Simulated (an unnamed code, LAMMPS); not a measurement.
## An extra electron or hole in Ga2O3 with crystalline order left by the classical run (95 atoms)

Does an extra electron or hole in Ga2O3 with crystalline order left by the classical run (95 atoms) stay spread out, or do the atoms trap it?

Program: the unnamed code. Level of theory: Kohn-Sham DFT, PBE, PAW (set soft_2), plane waves. Results are calculated unless marked as measured.

## (1) Set-up

The cell holds 95 atoms: 38 Ga and 57 O. Its edges and angles: a = 9.848 Å, b = 9.848 Å, c = 9.848 Å, α = 90.0°, β = 90.0°, γ = 90.0°. 95 atoms (38 Fe, 57 O) placed at random at 5.32 g/cm³, melted at 5000 K for 10 ps at fixed volume with the Morse and Coulomb pair potential with partial charges (Pedone, Malavasi, Menziani, Cormack and Segre, J. Phys. Chem. B 110, 11780 (2006)). Quenched from 5000 K to 300 K at 50 K/ps and fixed volume, held 5 ps, then minimised at fixed cell. Then Fe was replaced by Ga and the cell scaled by 1.003 (the potential has no terms for the new elements, so the cell is a start for a DFT relaxation).

What the set-up can't give: The quench rate of 50 K/ps is many orders above laboratory rates, so the cell is likely richer in defects and strain than a real sample. The starting topology of bonds comes from the classical model, and needn't be the one that DFT or experiment would give. The Brillouin zone is sampled at Γ only, in a cell whose shortest periodic width is 10 Å.

## (2) Single point at the start

A single point comes first, to see the forces before anything moves.

Input file input.yaml:

```yaml
crystal:
  lattice:
    - [9.84786, 0.0, 0.0]
    - [0.0, 9.84786, 0.0]
    - [0.0, 0.0, 9.84786]
  atoms:
    - { symbol: Ga, position: [0.97527, 0.51486, 0.26278] }
    - { symbol: Ga, position: [0.5999, 0.71004, 0.75221] }
    - { symbol: Ga, position: [0.10124, 0.03698, 0.96517] }
    - { symbol: Ga, position: [0.28893, 0.24033, 0.76435] }
    - { symbol: Ga, position: [0.50174, 0.20134, 0.08245] }
    - { symbol: Ga, position: [0.69776, 0.38974, 0.92454] }
    - { symbol: Ga, position: [0.9974, 0.10031, 0.29866] }
    - { symbol: Ga, position: [0.85998, 0.24489, 0.08843] }
    - { symbol: Ga, position: [0.29952, 0.52909, 0.24726] }
    - { symbol: Ga, position: [0.12075, 0.52698, 0.62152] }
    - { symbol: Ga, position: [0.65884, 0.98953, 0.26634] }
    - { symbol: Ga, position: [0.39115, 0.97667, 0.59078] }
    - { symbol: Ga, position: [0.605, 0.45374, 0.23248] }
    - { symbol: Ga, position: [0.92052, 0.85402, 0.18068] }
    - { symbol: Ga, position: [0.74351, 0.95038, 0.57299] }
    - { symbol: Ga, position: [0.20987, 0.2832, 0.10027] }
    - { symbol: Ga, position: [0.18161, 0.30107, 0.44839] }
    - { symbol: Ga, position: [0.40245, 0.96555, 0.94709] }
    - { symbol: Ga, position: [0.40608, 0.47901, 0.93877] }
    - { symbol: Ga, position: [0.10373, 0.04502, 0.59048] }
    - { symbol: Ga, position: [0.19498, 0.76186, 0.0931] }
    - { symbol: Ga, position: [0.06679, 0.49988, 0.92701] }
    - { symbol: Ga, position: [0.46035, 0.73858, 0.43606] }
    - { symbol: Ga, position: [0.12358, 0.77407, 0.44716] }
    - { symbol: Ga, position: [0.47521, 0.22082, 0.43671] }
    - { symbol: Ga, position: [0.86788, 0.58937, 0.68677] }
    - { symbol: Ga, position: [0.80997, 0.64272, 0.02049] }
    - { symbol: Ga, position: [0.93091, 0.22309, 0.74007] }
    - { symbol: Ga, position: [0.66184, 0.42092, 0.5875] }
    - { symbol: Ga, position: [0.31494, 0.74026, 0.75832] }
    - { symbol: Ga, position: [0.82911, 0.27076, 0.44658] }
    - { symbol: Ga, position: [0.59223, 0.16379, 0.73539] }
    - { symbol: Ga, position: [0.75638, 0.67482, 0.41942] }
    - { symbol: Ga, position: [0.39886, 0.48591, 0.58318] }
    - { symbol: Ga, position: [0.74413, 0.95342, 0.93538] }
    - { symbol: Ga, position: [0.01632, 0.82281, 0.7743] }
    - { symbol: Ga, position: [0.51891, 0.72824, 0.08464] }
    - { symbol: Ga, position: [0.2906, 0.00342, 0.26116] }
    - { symbol: O, position: [0.02382, 0.6924, 0.6034] }
    - { symbol: O, position: [0.67716, 0.99429, 0.75826] }
    - { symbol: O, position: [0.47327, 0.80788, 0.63588] }
    - { symbol: O, position: [0.28748, 0.14098, 0.53308] }
    - { symbol: O, position: [0.40442, 0.36944, 0.13611] }
    - { symbol: O, position: [0.49796, 0.31669, 0.62708] }
    - { symbol: O, position: [0.44499, 0.56039, 0.76398] }
    - { symbol: O, position: [0.34879, 0.89705, 0.41156] }
    - { symbol: O, position: [0.52174, 0.29622, 0.8924] }
    - { symbol: O, position: [0.82984, 0.49272, 0.51178] }
    - { symbol: O, position: [0.18968, 0.18867, 0.28047] }
    - { symbol: O, position: [0.08587, 0.96983, 0.41359] }
    - { symbol: O, position: [0.77558, 0.55629, 0.24889] }
    - { symbol: O, position: [0.93911, 0.65653, 0.85138] }
    - { symbol: O, position: [0.04135, 0.20207, 0.04061] }
    - { symbol: O, position: [0.13008, 0.45371, 0.14877] }
    - { symbol: O, position: [0.60053, 0.5448, 0.02443] }
    - { symbol: O, position: [0.18448, 0.61024, 0.80337] }
    - { symbol: O, position: [0.40112, 0.07415, 0.77609] }
    - { symbol: O, position: [0.458, 0.7924, 0.89414] }
    - { symbol: O, position: [0.70888, 0.49958, 0.76303] }
    - { symbol: O, position: [0.35975, 0.39268, 0.39696] }
    - { symbol: O, position: [0.48512, 0.11304, 0.26863] }
    - { symbol: O, position: [0.11461, 0.13638, 0.779] }
    - { symbol: O, position: [0.87626, 0.44679, 0.00964] }
    - { symbol: O, position: [0.20123, 0.86938, 0.91686] }
    - { symbol: O, position: [0.79946, 0.2107, 0.89328] }
    - { symbol: O, position: [0.99311, 0.68908, 0.10184] }
    - { symbol: O, position: [0.63879, 0.33182, 0.39424] }
    - { symbol: O, position: [0.28901, 0.63944, 0.53762] }
    - { symbol: O, position: [0.63584, 0.8384, 0.39539] }
    - { symbol: O, position: [0.7548, 0.74368, 0.61911] }
    - { symbol: O, position: [0.84408, 0.04577, 0.16245] }
    - { symbol: O, position: [0.09229, 0.475, 0.42151] }
    - { symbol: O, position: [0.92139, 0.76059, 0.35375] }
    - { symbol: O, position: [0.2064, 0.88662, 0.6552] }
    - { symbol: O, position: [0.24239, 0.36355, 0.91338] }
    - { symbol: O, position: [0.19955, 0.69724, 0.28292] }
    - { symbol: O, position: [0.56705, 0.57527, 0.5132] }
    - { symbol: O, position: [0.58275, 0.03335, 0.02023] }
    [... 11 atom lines left out ...]
    - { symbol: O, position: [0.23947, 0.37839, 0.63518] }
    - { symbol: O, position: [0.711, 0.75791, 0.89897] }
    - { symbol: O, position: [0.48524, 0.6222, 0.26538] }
    - { symbol: O, position: [0.9203, 0.2936, 0.2762] }
    - { symbol: O, position: [0.30786, 0.11756, 0.03471] }
    - { symbol: O, position: [0.93378, 0.97339, 0.65944] }
kpoints:
  mp_grid: { grid: [1, 1, 1] }
hamiltonian:
  xc: pbe
scf:
  occupations: { method: fixed }
output:
  forces: true
```

Command:

```bash
$ dft run input.yaml --threads 4 --pin off --max-ram 8192MiB --backend cpu --events-out ev --progress --plain --runs-dir out
```

Numbers of over 12 decimals in the logs are rounded to 6 here.

Log:

```text
Engine: dft, x86_64-unknown-linux-gnu
Pseudopotentials: kind: paw
Pseudopotential: Ga, paw, valence charge 13, recommended cutoff 420 eV (normal), Ga.paw
Pseudopotential: O, paw, valence charge 6, recommended cutoff 420 eV (normal), O.paw
[... 5 lines on functional and potentials left out ...]
Crystal: 95 atoms, lattice volume = 955.049 Å³
Basis set: ecut = 420 eV, 18805 PW (Γ), exchange–correlation on 144×144×144 points (8 copies of the dense FFT grid, shifted against one another)
Bands: 513, of which v1, the nominal top of the filled ones, is band 418 counted from 1 (417 counted from 0)
Symmetry: 1 space group operations
Space group: P1 (ITA 1), of the structure as read, at distance tolerance 9.8e-5 Å
k-points: 1
[... 5 lines on functional and potentials left out ...]
Initial density: superposition of atomic densities (neutral atoms: chi_scale 0, normalization atom), corrected by the library's trained network
Initial wavefunctions: pseudopotential atomic-orbital guess
Functional: x = pbe(κ = 0.804, μ = 0.219515), c = pbe(β = 0.066725)
SCF iter   1: F=—  HF=-176105.942633 eV  |F-HF|=—  |Δ(HF+E_count)|=         —  Δρ=3.38e-3  dr2=1.67e-1  ethr=1.77e-3  ⟨swp⟩=4.0  Hψ=1374  notcnv=0  defer=89
preconditioner: auto → Resta (q_TF=auto, 2.668 Å⁻¹)  ε∞=5.1  [insulator: Δε(μ)=0.771 eV  Ē_g=17.260 eV  n_scr=304 (ndim 8)  ℏωp=34.7 eV  f_vac=0.005  ε∞_Penn≈5.1]
SCF iter   2: F=—  HF=-176105.909641 eV  |F-HF|=—  |Δ(HF+E_count)|=   3.30e-2  Δρ=1.83e-3  dr2=3.05e-2  ethr=2.00e-5  ⟨swp⟩=2.0  Hψ=978  notcnv=0  defer=93
SCF iter   3: F=—  HF=-176105.906845 eV  |F-HF|=—  |Δ(HF+E_count)|=   2.80e-3  Δρ=7.65e-4  dr2=9.77e-3  ethr=3.65e-6  ⟨swp⟩=2.0  Hψ=600  notcnv=0  defer=93
SCF iter   4: F=—  HF=-176105.905473 eV  |F-HF|=—  |Δ(HF+E_count)|=   1.37e-3  Δρ=2.69e-4  dr2=5.84e-4  ethr=1.17e-6  ⟨swp⟩=2.0  Hψ=600  notcnv=0  defer=93
SCF iter   5: F=—  HF=-176105.905444 eV  |F-HF|=—  |Δ(HF+E_count)|=   2.94e-5  Δρ=1.40e-4  dr2=1.51e-4  ethr=6.98e-8  ⟨swp⟩=2.0  Hψ=838  notcnv=0  defer=89
SCF iter   6: F=—  HF=-176105.905456 eV  |F-HF|=—  |Δ(HF+E_count)|=   1.25e-5  Δρ=5.57e-5  dr2=2.67e-5  ethr=1.81e-8  ⟨swp⟩=2.0  Hψ=829  notcnv=0  defer=86
SCF iter   7: F=—  HF=-176105.906533 eV  |F-HF|=—  |Δ(HF+E_count)|=   1.08e-3  Δρ=1.57e-5  dr2=2.13e-6  ethr=3.19e-9  ⟨swp⟩=2.0  Hψ=880  notcnv=0  defer=86
SCF iter   8: F=—  HF=-176105.906534 eV  |F-HF|=—  |Δ(HF+E_count)|=   1.12e-6  Δρ=7.72e-6  dr2=4.97e-7  ethr=2.54e-10  ⟨swp⟩=2.0  Hψ=843  notcnv=0  defer=86
SCF iter   9: F=-176105.906534 eV  HF=-176105.906534 eV  |F-HF|=2.17e-8  |Δ(HF+E_count)|=   7.15e-8  Δρ=3.02e-6  dr2=8.07e-8  ethr=1.20e-11  ⟨swp⟩=2.0  Hψ=1707  notcnv=0
SCF 1 converged in 9 iterations: F = -176105.906534 eV  dr2 = 8.07e-8
  greatest PAW one-centre occupation: 0.998 electrons in one spin orbital (limit 2), on the Ga atom at site 28 (counted from 0), in its partial waves of l = 2
SCF converged after 9 iterations
Free energy (F): -176105.906534 eV
Harris-Foulkes:  -176105.906534 eV  (|F-HF|=2.17e-8)
Internal energy: -176105.906534 eV  (E = F + TS)
E sigma→0 (E₀):  -176105.906534 eV
Fermi energy:    9.556697 eV
--- Per-component energies (eV) ---
  E_band       = -335.478549
  E_kinetic    = 14373.269817
  E_local      = -81151.463530  (includes V_loc(G=0)·N_el)
  E_nonlocal   = 19204.702468
  E_hartree    = 36519.916765
  E_xc         = -6742.225808
  E_vxc        = -7474.982541  (∫ρ·V_xc dr)
  E_paw        = -84974.997586  (= ΣΔE_a)
  E_vpaw       = -18326.980633  (= ΣTr[D̂ρ^β])
  E_aug_tail   = 0.134268  (compensation charges beyond the density's cutoff)
  E_ewald      = -73335.242928
  E_smearing   = -0.000000  (= −TS)
  E_closure    = -0.000000  (closes the sum)
  Σ components = -176105.906534   (vs F -176105.906534, Δ=0.00e0)
--- Forces (eV/Å), atoms counted from 1 ---
  atom   1  Ga     0.22989762    -0.26427955     0.44256090
  atom   2  Ga    -0.11974564    -0.45268352    -0.17309424
  atom   3  Ga    -0.39339170    -0.33064076     0.15814134
  atom   4  Ga    -0.84483129    -0.39865739    -0.06288118
  atom   5  Ga     0.26620385     0.29067577    -0.22210254
  atom   6  Ga    -0.13713204    -0.33785434    -0.39461260
  atom   7  Ga    -0.06455078    -0.11357213     0.26879175
  atom   8  Ga     0.00607941    -0.20720737    -0.12769035
  atom   9  Ga     0.29013256     0.19600158    -0.19988328
  atom  10  Ga     0.26548455     0.05746458     0.34419532
  atom  11  Ga     0.76163552    -0.09223429     0.26783529
  atom  12  Ga    -0.13566800     0.67810816    -0.22767906
  atom  13  Ga     0.64588111    -0.12829939    -0.11137845
  atom  14  Ga    -0.15665360    -0.36314203     0.21995718
[...]
atom  94  O      0.15015974     0.00849542     0.39288411
  atom  95  O     -0.05563267    -0.39390682     0.15711180
  max |Σ_I F_I| component: 1.44e-5 eV/Å
```

The job ended after 7.2 s (4 threads of Intel Xeon Gold 6455B (Sapphire Rapids), shared host; peak memory 1.6 GiB).

The column dr2 measures how far the density is from self-consistency, as an energy; F and HF (Harris–Foulkes) agree once it is small.

The r.m.s. force at the start is 0.33 eV/Å.

## (3) Relaxation

The atoms are relaxed in the fixed cell, aiming at the force tolerance of the input.

Input file input.yaml:

```yaml
crystal:
  lattice:
    - [9.84786, 0.0, 0.0]
    - [0.0, 9.84786, 0.0]
    - [0.0, 0.0, 9.84786]
  atoms:
    [... the 95 atom lines of step 2 ...]
kpoints:
  mp_grid: { grid: [1, 1, 1] }
hamiltonian:
  xc: pbe
scf:
  occupations: { method: fixed }
output:
  forces: true
relax:
  f_tol: 0.05
  max_steps: 120
```

Log:

```text
[...]
Crystal: 95 atoms, lattice volume = 955.049 Å³
Basis set: ecut = 420 eV, 18805 PW (Γ), exchange–correlation on 144×144×144 points (8 copies of the dense FFT grid, shifted against one another)
Bands: 513, of which v1, the nominal top of the filled ones, is band 418 counted from 1 (417 counted from 0)
Symmetry: 1 space group operations
[...]
k-points: 1
[...]
SCF iter   1: F=—  HF=-176105.942635 eV  |F-HF|=—  |Δ(HF+E_count)|=         —  Δρ=3.38e-3  dr2=1.67e-1  ethr=1.77e-3  ⟨swp⟩=4.0  Hψ=1374  notcnv=0  defer=89
[...]
SCF iter   5: F=—  HF=-176105.906530 eV  |F-HF|=—  |Δ(HF+E_count)|=   1.85e-5  Δρ=1.40e-4  dr2=1.51e-4  ethr=6.98e-8  ⟨swp⟩=2.0  Hψ=838  notcnv=0  defer=93
SCF iter   6: F=-176105.906519 eV  HF=-176105.906535 eV  |F-HF|=1.60e-5  |Δ(HF+E_count)|=   5.45e-6  Δρ=5.57e-5  dr2=2.67e-5  ethr=7.48e-9  ⟨swp⟩=2.0  Hψ=1656  notcnv=0
SCF 1 converged in 6 iterations: F = -176105.906519 eV  dr2 = 2.67e-5
[...]
relax step   1: F+E_penalty+E_count = -176105.90651944 eV  Δ(F+E_penalty+E_count) = +0.000e0 eV  max|allowed force component| = 1.468e0 eV/Å  Δτ_max = 0.0000 Å  (6 SCF iters, dr2 threshold 6.25e-5 eV, accepted)
[...]
relax step   2: F+E_penalty+E_count = -176107.05555695 eV  Δ(F+E_penalty+E_count) = -1.149e0 eV  max|allowed force component| = 8.060e-1 eV/Å  Δτ_max = 0.0898 Å  (7 SCF iters, dr2 threshold 1.00e-4 eV, accepted)
[...]
relax step   3: F+E_penalty+E_count = -176108.96141682 eV  Δ(F+E_penalty+E_count) = -1.906e0 eV  max|allowed force component| = 4.790e-1 eV/Å  Δτ_max = 0.2000 Å  (8 SCF iters, dr2 threshold 4.06e-5 eV, accepted)
relax step   4: F+E_penalty+E_count = -176110.13009240 eV  Δ(F+E_penalty+E_count) = -1.169e0 eV  max|allowed force component| = 4.078e-1 eV/Å  Δτ_max = 0.2000 Å  (8 SCF iters, dr2 threshold 6.92e-5 eV, accepted)
relax step   5: F+E_penalty+E_count = -176110.80596042 eV  Δ(F+E_penalty+E_count) = -6.759e-1 eV  max|allowed force component| = 3.095e-1 eV/Å  Δτ_max = 0.2000 Å  (7 SCF iters, dr2 threshold 5.87e-5 eV, accepted)
relax step   6: F+E_penalty+E_count = -176111.19102327 eV  Δ(F+E_penalty+E_count) = -3.851e-1 eV  max|allowed force component| = 2.145e-1 eV/Å  Δτ_max = 0.2000 Å  (7 SCF iters, dr2 threshold 5.52e-5 eV, accepted)
relax step   7: F+E_penalty+E_count = -176111.43701361 eV  Δ(F+E_penalty+E_count) = -2.460e-1 eV  max|allowed force component| = 9.751e-2 eV/Å  Δτ_max = 0.2000 Å  (8 SCF iters, dr2 threshold 2.21e-5 eV, accepted)
relax step   8: F+E_penalty+E_count = -176111.53340592 eV  Δ(F+E_penalty+E_count) = -9.639e-2 eV  max|allowed force component| = 1.241e-1 eV/Å  Δτ_max = 0.2000 Å  (10 SCF iters, accepted)
relax step   9: F+E_penalty+E_count = -176111.39874907 eV  Δ(F+E_penalty+E_count) = +1.347e-1 eV  max|allowed force component| = 1.138e0 eV/Å  Δτ_max = 0.1950 Å  (8 SCF iters, dr2 threshold 3.18e-6 eV, rejected (line search))
relax step  10: F+E_penalty+E_count = -176111.56489588 eV  Δ(F+E_penalty+E_count) = -3.149e-2 eV  max|allowed force component| = 7.733e-2 eV/Å  Δτ_max = 0.0909 Å  (10 SCF iters, accepted)
[...]
relax step  11: F+E_penalty+E_count = -176111.56644178 eV  Δ(F+E_penalty+E_count) = -1.546e-3 eV  max|allowed force component| = 3.221e-2 eV/Å  Δτ_max = 0.0198 Å  (8 SCF iters, accepted)
SCF converged after 8 iterations
Free energy (F): -176111.566442 eV
[...]
Internal energy: -176111.566442 eV  (E = F + TS)
E sigma→0 (E₀):  -176111.566442 eV
Fermi energy:    9.256617 eV
[...]
Σ components = -176111.566442   (vs F -176111.566442, Δ=0.00e0)
--- Forces (eV/Å), atoms counted from 1 ---
  atom   1  Ga     0.00683087    -0.00222638    -0.00005169
  atom   2  Ga    -0.00965438     0.01481118     0.01080085
  atom   3  Ga    -0.00872309     0.00177207     0.00764380
  atom   4  Ga     0.00655701    -0.00699855    -0.00952880
[...]
atom  95  O     -0.00009747    -0.00427013    -0.00763217
  max |Σ_I F_I| component: 8.74e-5 eV/Å
--- Relaxed structure (11 steps of the walk, 10 accepted, 0 SCFs on fresh bases) ---
  F+E_penalty+E_count = -176111.56644178 eV   max|allowed force component| = 3.221e-2 eV/Å
  atoms:
    - { symbol: Ga, position: [0.970863, 0.462431, 0.286088] }
    - { symbol: Ga, position: [0.612922, 0.677480, 0.720361] }
    - { symbol: Ga, position: [0.049468, 0.030261, 0.957822] }
    - { symbol: Ga, position: [0.252141, 0.234568, 0.765565] }
[...]
- { symbol: O, position: [0.955876, 0.943841, 0.691001] }
```

Wall time 63 s (4 threads); peak memory 1.6 GiB.

The relaxation converged after 11 steps, 5.66 eV below its start, with a largest force component of 0.032 eV/Å.

[end of part 1 of 4]

[Logs are printed without paths, hosts, clocks, repeated set-up lines and the standing remarks that a program may print on its own settings, such as how far it seeks lower states.]

[Hosts, paths, dates, database ids (printed as entryN), source tags and the programs' standing remarks are cut or masked in the printed files.]
